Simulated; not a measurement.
# The vacancy V_Ta in LiTaO3 (R3c) at charge 0

How does the lattice of LiTaO3 (R3c) respond to V_Ta at charge 0, and which states lie at the filling edge? The model is a cell of 80 host atoms with 1 Ta taken out.

Program: an electronic-structure code. Level of theory: plane-wave PAW DFT, PBEsol; relaxation and single points of a defect supercell. Results are calculated unless marked as measured.

## Step 1: The starting structure

The cell holds 79 atoms: 16 Li, 15 Ta and 48 O. Its edges and angles: a = 10.934 Å, b = 10.934 Å, c = 10.934 Å, α = 56.1°, β = 56.1°, γ = 56.1°. It derives from LiTaO3 (space group R3c). Nearest the centre at fractional (0.500, 0.500, 0.500): O55 at 1.92 Å, O67 at 1.92 Å, O36 at 1.92 Å, O29 at 2.06 Å, O48 at 2.06 Å, O14 at 2.06 Å, Li2 at 2.99 Å, Li30 at 3.05 Å.

Coordinates:

```xyz
79
Lattice="5.1392 2.9671 9.1830 -5.1392 2.9671 9.1830 0.0000 -5.9342 9.1830" Properties=species:S:1:pos:R:3 pbc="T T T"
Li    0.0000    0.0000    3.8900
Li    0.0000    0.0000   10.7772
Ta    0.0000    0.0000    6.8761
O     0.6359    1.5305    7.8359
O    -0.9262    1.2690    5.5401
O     1.5621    0.1676    5.5401
O    -0.6359   -1.4367    5.5401
O    -1.6434   -0.2145    7.8359
O     1.0075   -1.3160    7.8359
Li    0.0000   -2.9671    8.4815
Li    0.0000   -2.9671   15.3687
Ta    0.0000   -2.9671   18.3549
Ta    0.0000   -2.9671   11.4676
O     0.6359   -1.4367   12.4274
O    -0.9262   -1.6981   10.1316
O     1.5621   -2.7995   10.1316
O    -0.6359   -4.4038   10.1316
O    -1.6434   -3.1816   12.4274
O     1.0075   -4.2831   12.4274
Li   -2.5696    1.4836    8.4815
Li   -2.5696    1.4836   15.3687
Ta   -2.5696    1.4836   18.3549
Ta   -2.5696    1.4836   11.4676
O    -1.9337    3.0140   12.4274
O    -3.4958    2.7526   10.1316
O    -1.0075    1.6512   10.1316
O    -3.2055    0.0469   10.1316
O    -4.2130    1.2690   12.4274
O    -1.5621    0.1676   12.4274
Li   -2.5696   -1.4836   13.0730
Li   -2.5696   -1.4836   19.9602
Ta   -2.5696   -1.4836   22.9464
Ta   -2.5696   -1.4836   16.0591
O    -1.9337    0.0469   17.0189
O    -3.4958   -0.2145   14.7231
O    -1.0075   -1.3160   14.7231
O    -3.2055   -2.9202   14.7231
O    -4.2130   -1.6981   17.0189
O    -1.5621   -2.7995   17.0189
Li    2.5696    1.4836    8.4815
Li    2.5696    1.4836   15.3687
Ta    2.5696    1.4836   18.3549
Ta    2.5696    1.4836   11.4676
O     3.2055    3.0140   12.4274
O     1.6434    2.7526   10.1316
O     4.1317    1.6512   10.1316
O     1.9337    0.0469   10.1316
O     0.9262    1.2690   12.4274
O     3.5771    0.1676   12.4274
Li    2.5696   -1.4836   13.0730
Li    2.5696   -1.4836   19.9602
Ta    2.5696   -1.4836   22.9464
Ta    2.5696   -1.4836   16.0591
O     3.2055    0.0469   17.0189
O     1.6434   -0.2145   14.7231
O     4.1317   -1.3160   14.7231
O     1.9337   -2.9202   14.7231
O     0.9262   -1.6981   17.0189
O     3.5771   -2.7995   17.0189
Li    0.0000    2.9671   13.0730
Li    0.0000    2.9671   19.9602
Ta    0.0000    2.9671   22.9464
Ta    0.0000    2.9671   16.0591
O     0.6359    4.4976   17.0189
O    -0.9262    4.2362   14.7231
O     1.5621    3.1347   14.7231
O    -0.6359    1.5305   14.7231
O    -1.6434    2.7526   17.0189
O     1.0075    1.6512   17.0189
Li    0.0000    0.0000   17.6645
Li    0.0000    0.0000   24.5517
Ta    0.0000    0.0000   27.5379
Ta    0.0000    0.0000   20.6506
O     0.6359    1.5305   21.6104
O    -0.9262    1.2690   19.3146
O     1.5621    0.1676   19.3146
O    -0.6359   -1.4367   19.3146
O    -1.6434   -0.2145   21.6104
O     1.0075   -1.3160   21.6104
```

Known beforehand: the electronic dielectric constant, (5.06, 5.06, 5.17), and the static one, (42.66, 42.66, 37.55), from a response run on this crystal (DFPT, PBEsol) at that run's own cell.

The cell's shortest repeat is 10.3 Å.

The total moment is held at 3 μB.

## Step 2: Geometry, PBEsol

Random displacements of about 0.05 Å break the site symmetry at the start, so that the relaxation can reach a distorted minimum if there is one. Forces are taken at one point at (¼, ¼, ¼). The moment is locked at 3 μB to get this spin state; other moments, where tried, are runs of their own.

Contents of q0_M3.relax/input.yaml:

```yaml
crystal:
  lattice:
    - [2.56960308, 1.48356101, 4.59149847]
    - [-2.56960308, 1.48356101, 4.59149847]
    - [0.0, -2.96712207, 4.59149845]
  atoms:
    - { symbol: Li, position: [0.28240328, 0.28240328, 0.28240328] }
    - { symbol: Li, position: [0.78240328, 0.78240328, 0.78240328] }
    - { symbol: Ta, position: [0.99919127, 0.99919127, 0.99919127] }
    - { symbol: Ta, position: [0.49919127, 0.49919127, 0.49919127] }
    - { symbol: O, position: [0.86454189, 0.61706691, 0.22499564] }
    - { symbol: O, position: [0.36454189, 0.72499564, 0.11706691] }
    - { symbol: O, position: [0.72499564, 0.11706691, 0.36454189] }
    - { symbol: O, position: [0.11706691, 0.36454189, 0.72499564] }
    - { symbol: O, position: [0.22499564, 0.86454189, 0.61706691] }
    - { symbol: O, position: [0.61706691, 0.22499564, 0.86454189] }
  supercell: [2, 2, 2]
  defects: [{ vacancy: 2 }]
basis:
  ecutwfc: 420
  xc_grid: 2
hamiltonian:
  xc: pbesol
kpoints:
  mp_grid: { grid: [1, 1, 1], shift: [0.25, 0.25, 0.25] }
magnetization:
  spin_polarized: true
  initial_magnetization: 3
  spin_locking: { lock_magnetization: hard }
scf:
  occupations: { method: fixed }
  max_iter: 80
output:
  forces: true
  charged_corrections:
    epsilon: [5.06, 5.06, 5.17]
    static_epsilon: [42.66, 42.66, 37.55]
relax:
  f_tol: 0.02
  max_steps: 80
  random_displacement: { amplitude: 0.05, seed: 4966 }
checkpoint:
  write: "../q0_M3.relax.run"
  compress: false
  write_wavefunctions: true
  write_every: 100000
```

Command:

```sh
$ dft run input.yaml --threads 4 --pin off --max-ram 14131MiB --backend cpu --events-out ev --progress --plain --runs-dir out
```

Numbers of over 12 decimals in the logs are rounded to 6 here.

Output:

```text
[... repeated set-up lines and file paths are left out, and long positions are rounded to six places ...]
Engine: dft, aarch64-unknown-linux-gnu
Pseudopotentials: kind: paw
Pseudopotential: Li, paw, valence charge 3, recommended cutoff 420 eV (normal), Li.paw
Pseudopotential: Ta, paw, valence charge 13, recommended cutoff 420 eV (normal), Ta.paw
Pseudopotential: O, paw, valence charge 6, recommended cutoff 420 eV (normal), O.paw
Functional definition: PBEsol
  exchange = pbesol_x
  correlation = pbesol_c
Crystal: 79 atoms, lattice volume = 840.170 Å³
Basis set: ecut = 420 eV, 16399 PW (Γ), exchange–correlation on 150×150×150 points (8 copies of the dense FFT grid, shifted against one another)
Bands: 346, of which v1, the nominal top of the filled ones, is band 266 counted from 1 (265 counted from 0)
Symmetry: 1 space group operations
k-points: 1
Non-local potential: Li, projectors of the file, l = 0: 3, l = 1: 2, l = 2: 1
Non-local potential: Ta, projectors of the file, l = 0: 3, l = 1: 2, l = 2: 2, l = 3: 1
Non-local potential: O, projectors of the file, l = 0: 2, l = 1: 2, l = 2: 1
PAW form: soft (Blöchl's): semilocal exchange-correlation on the pseudo side does not see the compensation charge
PAW frozen core: Ta, regenerated for the run's functional, and the local potential with it (the file was generated under x = pbe(κ = 0.804, μ = 0.219515), c = pbe(β = 0.066725))
PAW frozen core: O, regenerated for the run's functional, and the local potential with it (the file was generated under x = pbe(κ = 0.804, μ = 0.219515), c = pbe(β = 0.066725))
PAW one-centre angular grid: Li, 110 points (default); XC on 64 Gauss nodes
PAW one-centre angular grid: Ta, 590 points (default); XC on 64 Gauss nodes
PAW one-centre angular grid: O, 110 points (default); XC on 64 Gauss nodes
Initial density: superposition of atomic densities (chi_scale 0.1, normalization cell, long waves kept (reshape's long-wave potential 0.45 eV rms))
Starting moments: Σ|m| = 3 μB on 79 of 79 sites
Initial wavefunctions: pseudopotential atomic-orbital guess
Functional: x = pbesol(κ = 0.804, μ = 0.123457), c = pbesol(β = 0.046)
SCF iter   1: F=—  HF=-177354.083624 eV  |F-HF|=—  |Δ(HF+E_count)|=         —  Δρ=5.42e-2 (↑3.58e-2 ↓5.42e-2)  dr2=9.29e1  dr2_m=1.68e0  M=3.000 μB ∫|m|=3.120 μB  β_m=0.30  ethr=3.10e-3  ⟨swp⟩=5.0  Hψ=2146  notcnv=0  defer=150
preconditioner: auto → Resta (q_TF=auto, 2.527 Å⁻¹)  ε∞=4.9  [insulator: Δε(μ)=0.110 eV  Ē_g=12.593 eV  n_scr=222 (ndim 8)  ℏωp=24.9 eV  f_vac=0.000  ε∞_Penn≈4.9]
spin=Collinear: Resta preconditioning applied to the charge; magnetization (m = ρ↑ − ρ↓) channel mixes plain (no charge-response kernel on spin).
SCF iter   2: F=—  HF=-177347.606465 eV  |F-HF|=—  |Δ(HF+E_count)|=    6.48e0  Δρ=4.56e-2 (↑2.97e-2 ↓4.56e-2)  dr2=5.27e1  dr2_m=1.58e0  M=3.000 μB ∫|m|=3.151 μB  β_m=0.30  ethr=3.10e-3  ⟨swp⟩=3.0  Hψ=1065  notcnv=0  defer=153
SCF iter   3: F=—  HF=-177345.743351 eV  |F-HF|=—  |Δ(HF+E_count)|=    1.86e0  Δρ=4.37e-2 (↑2.52e-2 ↓4.37e-2)  dr2=4.81e1  dr2_m=1.85e0  M=3.000 μB ∫|m|=3.186 μB  β_m=0.26  ethr=3.10e-3  ⟨swp⟩=3.0  Hψ=1011  notcnv=0  defer=156
SCF iter   4: F=—  HF=-177343.351874 eV  |F-HF|=—  |Δ(HF+E_count)|=    2.39e0  Δρ=3.05e-2 (↑2.17e-2 ↓3.05e-2)  dr2=2.93e1  dr2_m=7.28e-1  M=3.000 μB ∫|m|=3.190 μB  β_m=0.38  ethr=3.10e-3  ⟨swp⟩=2.0  Hψ=753  notcnv=0  defer=153
SCF iter   5: F=—  HF=-177345.743303 eV  |F-HF|=—  |Δ(HF+E_count)|=    2.39e0  Δρ=4.15e-2 (↑2.42e-2 ↓4.15e-2)  dr2=5.49e1  dr2_m=1.15e0  M=3.000 μB ∫|m|=3.279 μB  β_m=0.28  ethr=3.10e-3  ⟨swp⟩=3.0  Hψ=1051  notcnv=0  defer=155
SCF iter   6: F=—  HF=-177343.913376 eV  |F-HF|=—  |Δ(HF+E_count)|=    1.83e0  Δρ=2.76e-2 (↑1.56e-2 ↓2.76e-2)  dr2=2.13e1  dr2_m=5.89e-1  M=3.000 μB ∫|m|=3.316 μB  β_m=0.25  ethr=3.10e-3  ⟨swp⟩=2.0  Hψ=831  notcnv=0  defer=153
SCF iter   7: F=—  HF=-177343.136438 eV  |F-HF|=—  |Δ(HF+E_count)|=   7.77e-1  Δρ=2.21e-2 (↑1.21e-2 ↓2.21e-2)  dr2=1.40e1  dr2_m=4.48e-1  M=3.000 μB ∫|m|=3.471 μB  β_m=0.45  ethr=3.10e-3  ⟨swp⟩=2.0  Hψ=717  notcnv=0  defer=153
SCF iter   8: F=—  HF=-177342.801667 eV  |F-HF|=—  |Δ(HF+E_count)|=   3.35e-1  Δρ=2.48e-2 (↑1.34e-2 ↓2.48e-2)  dr2=1.65e1  dr2_m=7.84e-1  M=3.000 μB ∫|m|=3.533 μB  β_m=0.33  ethr=2.64e-3  ⟨swp⟩=2.0  Hψ=550  notcnv=0  defer=154
SCF iter   9: F=—  HF=-177342.859592 eV  |F-HF|=—  |Δ(HF+E_count)|=   5.79e-2  Δρ=2.07e-2 (↑1.64e-2 ↓2.07e-2)  dr2=1.73e1  dr2_m=3.84e-1  M=3.000 μB ∫|m|=3.477 μB  β_m=0.28  ethr=2.64e-3  ⟨swp⟩=2.0  Hψ=631  notcnv=0  defer=154
SCF iter  10: F=—  HF=-177342.287216 eV  |F-HF|=—  |Δ(HF+E_count)|=   5.72e-1  Δρ=1.61e-2 (↑9.24e-3 ↓1.61e-2)  dr2=4.28e0  dr2_m=6.54e-1  M=3.000 μB ∫|m|=4.188 μB  β_m=0.31  ethr=2.64e-3  ⟨swp⟩=2.0  Hψ=632  notcnv=0  defer=153
SCF iter  11: F=—  HF=-177342.322676 eV  |F-HF|=—  |Δ(HF+E_count)|=   3.55e-2  Δρ=1.58e-2 (↑9.27e-3 ↓1.58e-2)  dr2=3.49e0  dr2_m=6.81e-1  M=3.000 μB ∫|m|=4.245 μB  β_m=0.33  ethr=8.06e-4  ⟨swp⟩=2.0  Hψ=556  notcnv=0  defer=154
SCF iter  12: F=—  HF=-177342.323013 eV  |F-HF|=—  |Δ(HF+E_count)|=   3.37e-4  Δρ=8.55e-3 (↑8.55e-3 ↓7.07e-3)  dr2=1.60e0  dr2_m=2.49e-1  M=3.000 μB ∫|m|=4.322 μB  β_m=0.20  ethr=6.58e-4  ⟨swp⟩=2.0  Hψ=690  notcnv=0  defer=155
SCF iter  13: F=—  HF=-177342.350162 eV  |F-HF|=—  |Δ(HF+E_count)|=   2.71e-2  Δρ=7.17e-3 (↑7.00e-3 ↓7.17e-3)  dr2=7.00e-1  dr2_m=2.55e-1  M=3.000 μB ∫|m|=4.466 μB  β_m=0.14  ethr=3.02e-4  ⟨swp⟩=2.0  Hψ=715  notcnv=0  defer=155
SCF iter  14: F=—  HF=-177342.393834 eV  |F-HF|=—  |Δ(HF+E_count)|=   4.37e-2  Δρ=7.33e-3 (↑4.00e-3 ↓7.33e-3)  dr2=4.27e-1  dr2_m=1.97e-1  M=3.000 μB ∫|m|=4.432 μB  β_m=0.09  ethr=1.32e-4  ⟨swp⟩=2.0  Hψ=690  notcnv=0  defer=155
SCF iter  15: F=—  HF=-177342.422306 eV  |F-HF|=—  |Δ(HF+E_count)|=   2.85e-2  Δρ=6.98e-3 (↑2.59e-3 ↓6.98e-3)  dr2=3.74e-1  dr2_m=1.56e-1  M=3.000 μB ∫|m|=4.550 μB  β_m=0.19  ethr=8.04e-5  ⟨swp⟩=2.0  Hψ=544  notcnv=0  defer=155
SCF iter  16: F=—  HF=-177342.469202 eV  |F-HF|=—  |Δ(HF+E_count)|=   4.69e-2  Δρ=4.46e-3 (↑2.24e-3 ↓4.46e-3)  dr2=1.78e-1  dr2_m=5.20e-2  M=3.000 μB ∫|m|=4.643 μB  β_m=0.30  ethr=7.04e-5  ⟨swp⟩=2.0  Hψ=857  notcnv=0  defer=155
SCF iter  17: F=—  HF=-177342.473941 eV  |F-HF|=—  |Δ(HF+E_count)|=   4.74e-3  Δρ=2.78e-3 (↑1.47e-3 ↓2.78e-3)  dr2=7.16e-2  dr2_m=1.74e-2  M=3.000 μB ∫|m|=4.718 μB  β_m=0.47  ethr=3.35e-5  ⟨swp⟩=2.0  Hψ=565  notcnv=0  defer=156
SCF iter  18: F=—  HF=-177342.478779 eV  |F-HF|=—  |Δ(HF+E_count)|=   4.84e-3  Δρ=4.87e-3 (↑1.10e-3 ↓4.87e-3)  dr2=2.59e-1  dr2_m=5.01e-2  M=3.000 μB ∫|m|=4.687 μB  β_m=0.67  ethr=1.35e-5  ⟨swp⟩=2.0  Hψ=940  notcnv=0  defer=157  recentre
[...]
relax step   5: F+E_penalty+E_count = -177345.02257179 eV  Δ(F+E_penalty+E_count) = -1.716e-1 eV  max|allowed force component| = 5.883e-1 eV/Å  Δτ_max = 0.1801 Å  (13 SCF iters, dr2 threshold 7.06e-5 eV, accepted)
relax step   6: F+E_penalty+E_count = -177345.13206912 eV  Δ(F+E_penalty+E_count) = -1.095e-1 eV  max|allowed force component| = 4.515e-1 eV/Å  Δτ_max = 0.1201 Å  (10 SCF iters, dr2 threshold 1.00e-4 eV, accepted)
relax step   7: F+E_penalty+E_count = -177345.20472894 eV  Δ(F+E_penalty+E_count) = -7.266e-2 eV  max|allowed force component| = 3.478e-1 eV/Å  Δτ_max = 0.1248 Å  (10 SCF iters, dr2 threshold 1.00e-4 eV, accepted)
relax step   8: F+E_penalty+E_count = -177345.05657417 eV  Δ(F+E_penalty+E_count) = +1.482e-1 eV  max|allowed force component| = 7.601e-1 eV/Å  Δτ_max = 0.2000 Å  (11 SCF iters, dr2 threshold 7.13e-5 eV, rejected (line search))
relax step   9: F+E_penalty+E_count = -177345.24452019 eV  Δ(F+E_penalty+E_count) = -3.979e-2 eV  max|allowed force component| = 1.945e-1 eV/Å  Δτ_max = 0.0611 Å  (17 SCF iters, accepted)
relax step  10: F+E_penalty+E_count = -177345.25107266 eV  Δ(F+E_penalty+E_count) = -6.552e-3 eV  max|allowed force component| = 1.867e-1 eV/Å  Δτ_max = 0.0187 Å  (9 SCF iters, dr2 threshold 1.18e-5 eV, accepted)
relax step  11: F+E_penalty+E_count = -177345.25800446 eV  Δ(F+E_penalty+E_count) = -6.932e-3 eV  max|allowed force component| = 1.970e-1 eV/Å  Δτ_max = 0.0182 Å  (9 SCF iters, dr2 threshold 1.09e-5 eV, accepted)
relax step  12: F+E_penalty+E_count = -177345.26808266 eV  Δ(F+E_penalty+E_count) = -1.008e-2 eV  max|allowed force component| = 1.712e-1 eV/Å  Δτ_max = 0.0610 Å  (8 SCF iters, dr2 threshold 3.58e-5 eV, accepted)
relax step  13: F+E_penalty+E_count = -177345.27564930 eV  Δ(F+E_penalty+E_count) = -7.567e-3 eV  max|allowed force component| = 9.648e-2 eV/Å  Δτ_max = 0.0233 Å  (7 SCF iters, dr2 threshold 2.21e-5 eV, accepted)
relax step  14: F+E_penalty+E_count = -177345.28499295 eV  Δ(F+E_penalty+E_count) = -9.344e-3 eV  max|allowed force component| = 9.017e-2 eV/Å  Δτ_max = 0.0484 Å  (9 SCF iters, dr2 threshold 2.96e-6 eV, accepted)
relax step  15: F+E_penalty+E_count = -177345.28728943 eV  Δ(F+E_penalty+E_count) = -2.296e-3 eV  max|allowed force component| = 4.523e-2 eV/Å  Δτ_max = 0.0122 Å  (7 SCF iters, dr2 threshold 2.58e-6 eV, accepted)
relax step  16: F+E_penalty+E_count = -177345.28811794 eV  Δ(F+E_penalty+E_count) = -8.285e-4 eV  max|allowed force component| = 4.460e-2 eV/Å  Δτ_max = 0.0108 Å  (7 SCF iters, dr2 threshold 5.15e-7 eV, accepted)
relax step  17: F+E_penalty+E_count = -177345.28817166 eV  Δ(F+E_penalty+E_count) = -5.371e-5 eV  max|allowed force component| = 3.861e-2 eV/Å  Δτ_max = 0.0065 Å  (7 SCF iters, dr2 threshold 5.01e-7 eV, accepted)
relax step  18: F+E_penalty+E_count = -177345.28855924 eV  Δ(F+E_penalty+E_count) = -3.876e-4 eV  max|allowed force component| = 1.064e-2 eV/Å  Δτ_max = 0.0034 Å  (6 SCF iters, dr2 threshold 1.12e-6 eV, accepted)
iter 1 solved again at ethr=1.69e-10 eV; its pass at ethr=3.10e-3 eV (dr2=8.97e-7 eV) is discarded
SCF iter   1: F=—  HF=-177345.288560 eV  |F-HF|=—  |Δ(HF+E_count)|=         —  Δρ=6.05e-6 (↑4.51e-6 ↓6.05e-6)  dr2=8.97e-7  dr2_m=2.48e-8  M=3.000 μB ∫|m|=5.398 μB  β_m=0.30  ethr=1.69e-10  ⟨swp⟩=1.0  Hψ=1572  notcnv=0  defer=152
SCF iter   2: F=—  HF=-177345.288560 eV  |F-HF|=—  |Δ(HF+E_count)|=   1.06e-7  Δρ=2.20e-6 (↑1.93e-6 ↓2.20e-6)  dr2=1.38e-7  dr2_m=8.49e-9  M=3.000 μB ∫|m|=5.398 μB  β_m=0.34  ethr=1.69e-10  ⟨swp⟩=2.0  Hψ=826  notcnv=0  defer=152
SCF iter   3: F=-177345.288560 eV  HF=-177345.288560 eV  |F-HF|=5.18e-9  |Δ(HF+E_count)|=   3.38e-9  Δρ=1.46e-6 (↑1.40e-6 ↓1.46e-6)  dr2=7.68e-8  dr2_m=3.98e-9  M=3.000 μB ∫|m|=5.398 μB  ethr=1.88e-11  ⟨swp⟩=3.0  Hψ=1459  notcnv=0
SCF 19 converged in 3 iterations: F = -177345.288560 eV  dr2 = 7.68e-8
relax step  19: F+E_penalty+E_count = -177345.28855980 eV  Δ(F+E_penalty+E_count) = -5.550e-7 eV  max|allowed force component| = 1.064e-2 eV/Å  Δτ_max = 0.0000 Å  (3 SCF iters, accepted)
NSCF: frozen V_eff on 1 k-points
the band table was solved once a step of the walk had ended and its energy, with any forces and stress, was formed, with the checks that follow a solve (3025 applications of the Hamiltonian). They found nothing against the state; [...]
SCF converged after 3 iterations
Magnetization: 3.0000 μB (267.0000 up, 264.0000 down)
Absolute magnetization: 5.4036 μB (∫|ρ↑−ρ↓|, with the PAW one-centre terms)
Spin contamination: 1.0096 ħ² per cell (⟨S²⟩ above its minimum at these occupations)
Per-site moments (μB) at R_I (Å): [(-2.5766080207306593e-5, 0.824142), (-0.000164195, 0.817528), (-0.000166693, 0.787518), [... 76 left out ...]
Free energy (F): -177345.288560 eV
Harris-Foulkes:  -177345.288560 eV  (|F-HF|=5.18e-9)
Internal energy: -177345.288560 eV  (E = F + TS)
E sigma→0 (E₀):  -177345.288560 eV
Fermi energy:    7.220006 (↑ 7.166292, ↓ 7.220006) eV
--- Per-component energies (eV) ---
  E_band       = -4752.356400
  E_kinetic    = 14203.251664
  E_local      = -32765.164573  (includes V_loc(G=0)·N_el)
  E_nonlocal   = 2054.281110
  E_hartree    = 11571.734911
  E_xc         = -6911.621543
  E_vxc        = -7750.808232  (∫ρ·V_xc dr)
  E_paw        = -131722.602527  (= ΣΔE_a)
  E_vpaw       = -3637.503781  (= ΣTr[D̂ρ^β])
  E_aug_tail   = 0.120135  (compensation charges beyond the density's cutoff)
  E_ewald      = -33780.186254
  E_core_change = 4.898517  (= ΣΔE_core)
  E_smearing   = -0.000000  (= −TS)
  E_closure    = -0.000000  (closes the sum)
  Σ components = -177345.288560   (vs F -177345.288560, Δ=0.00e0)
--- Forces (eV/Å), atoms counted from 1 ---
  atom   1  Li     0.00011351     0.00099443    -0.00159077
  atom   2  Li    -0.00029786    -0.00001623    -0.00098226
  [... 11 atoms left out ...]
  atom  14  O      0.00029655     0.00424900     0.00302619
  [... 14 atoms left out ...]
  atom  29  O     -0.00043872    -0.00025080    -0.00190636
  atom  30  Li     0.00024160     0.00076850    -0.00077946
  [... 5 atoms left out ...]
  atom  36  O     -0.00151127    -0.00068522     0.00376542
  [... 11 atoms left out ...]
  atom  48  O      0.00318966     0.00096909    -0.00029674
  [... 1 atom left out ...]
  atom  50  Li     0.00009457    -0.00186953    -0.00023545
  [... 4 atoms left out ...]
  atom  55  O      0.00097958     0.00040863     0.00076135
  [... 4 atoms left out ...]
  atom  60  Li     0.00177712     0.00026858    -0.00038360
  [... 6 atoms left out ...]
  atom  67  O     -0.00201420     0.00098614    -0.00243428
  [... 12 atoms left out ...]
  max |Σ_I F_I| component: 3.77e-5 eV/Å
--- Band table (eV) ---
  k-point 0 ↑: bands = ["-59.8053", "-59.8051", "-59.7904", "-59.7855", [... 338 left out ...] "17.5479", "17.6198", "17.6561", "17.6930"]
  k-point 0 ↓: bands = ["-59.8070", "-59.8049", "-59.7904", "-59.7857", [... 338 left out ...] "17.5682", "17.6392", "17.6890", "17.7202"]
--- Relaxed structure (19 steps of the walk, 18 accepted, 0 SCFs on fresh bases) ---
  F+E_penalty+E_count = -177345.28855980 eV   max|allowed force component| = 1.064e-2 eV/Å
  atoms:
    - { symbol: Li, position: [0.139638, 0.145188, 0.143372] }
    - { symbol: Li, position: [0.407041, 0.404437, 0.408054] }
    [... 11 atoms left out ...]
    - { symbol: O, position: [0.439915, 0.258385, 0.616288] }
    [... 14 atoms left out ...]
    - { symbol: O, position: [0.267992, 0.611363, 0.439388] }
    - { symbol: Li, position: [0.155022, 0.637663, 0.637434] }
    [... 5 atoms left out ...]
    - { symbol: O, position: [0.322330, 0.561468, 0.712403] }
    [... 11 atoms left out ...]
    - { symbol: O, position: [0.612666, 0.432542, 0.296379] }
    [... 1 atom left out ...]
    - { symbol: Li, position: [0.643491, 0.153994, 0.626668] }
    [... 4 atoms left out ...]
    - { symbol: O, position: [0.717233, 0.317103, 0.560700] }
    [... 4 atoms left out ...]
    - { symbol: Li, position: [0.627716, 0.632394, 0.168600] }
    [... 6 atoms left out ...]
    - { symbol: O, position: [0.559417, 0.719389, 0.321530] }
    [... 12 atoms left out ...]
```

The job ended after 11 min (4 threads of Arm Neoverse V2, shared host; peak memory 3.3 GiB).

Relaxation path:

```csv
step,energy less that of the first step (eV),largest force component (eV/Å)
1,0.0000,2.7454
2,-1.5883,0.7405
3,-2.0876,0.6900
4,-2.3177,0.4282
5,-2.4893,0.5883
6,-2.5988,0.4515
7,-2.6714,0.3478
8,-2.5233,0.7601
9,-2.7112,0.1945
10,-2.7178,0.1867
11,-2.7247,0.1970
12,-2.7348,0.1712
13,-2.7424,0.0965
14,-2.7517,0.0902
15,-2.7540,0.0452
16,-2.7548,0.0446
17,-2.7549,0.0386
18,-2.7553,0.0106
19,-2.7553,0.0106
```

Relaxation step 8 was tried and not accepted.

The atoms that moved most (Å, from the sites as typed, ahead of the random displacement, the mean shift of all atoms taken out):

```csv
atom,dx,dy,dz,length
O14,0.297,-0.153,-0.353,0.486
Li2,0.014,-0.018,0.424,0.424
O55,0.413,-0.048,-0.074,0.423
O29,-0.202,-0.170,-0.315,0.411
O67,-0.186,0.352,-0.025,0.399
O36,-0.221,-0.293,-0.063,0.373
Li60,-0.024,-0.233,0.049,0.239
O68,0.053,0.067,0.120,0.147
```

The largest force component ends at 0.0106 eV/Å, within the tolerance of 0.02 eV/Å. The energy fell by 2.76 eV, counted from the randomly displaced start.

Neighbours of the ideal centre at the end:

```csv
atom,distance (Å)
O48,2.178
O36,2.211
O55,2.253
O67,2.259
O29,2.418
O14,2.499
Li2,2.564
Li60,2.813
```

(Part 1 of 2 ends here.)

[Logs are printed without paths, hosts, clocks, repeated set-up lines and the standing remarks that a program may print on its own settings, such as how far it seeks lower states.]

[Hosts, paths, dates, database ids (printed as entryN), source tags and the programs' standing remarks are cut or masked in the printed files.]

[A defect's name tells the site on which it was built; relaxed atoms can leave that site.]

[For some hosts the program warned that the k-mesh of the response run may be too coarse for force constants and the static dielectric constant; such warnings are not shown here.]
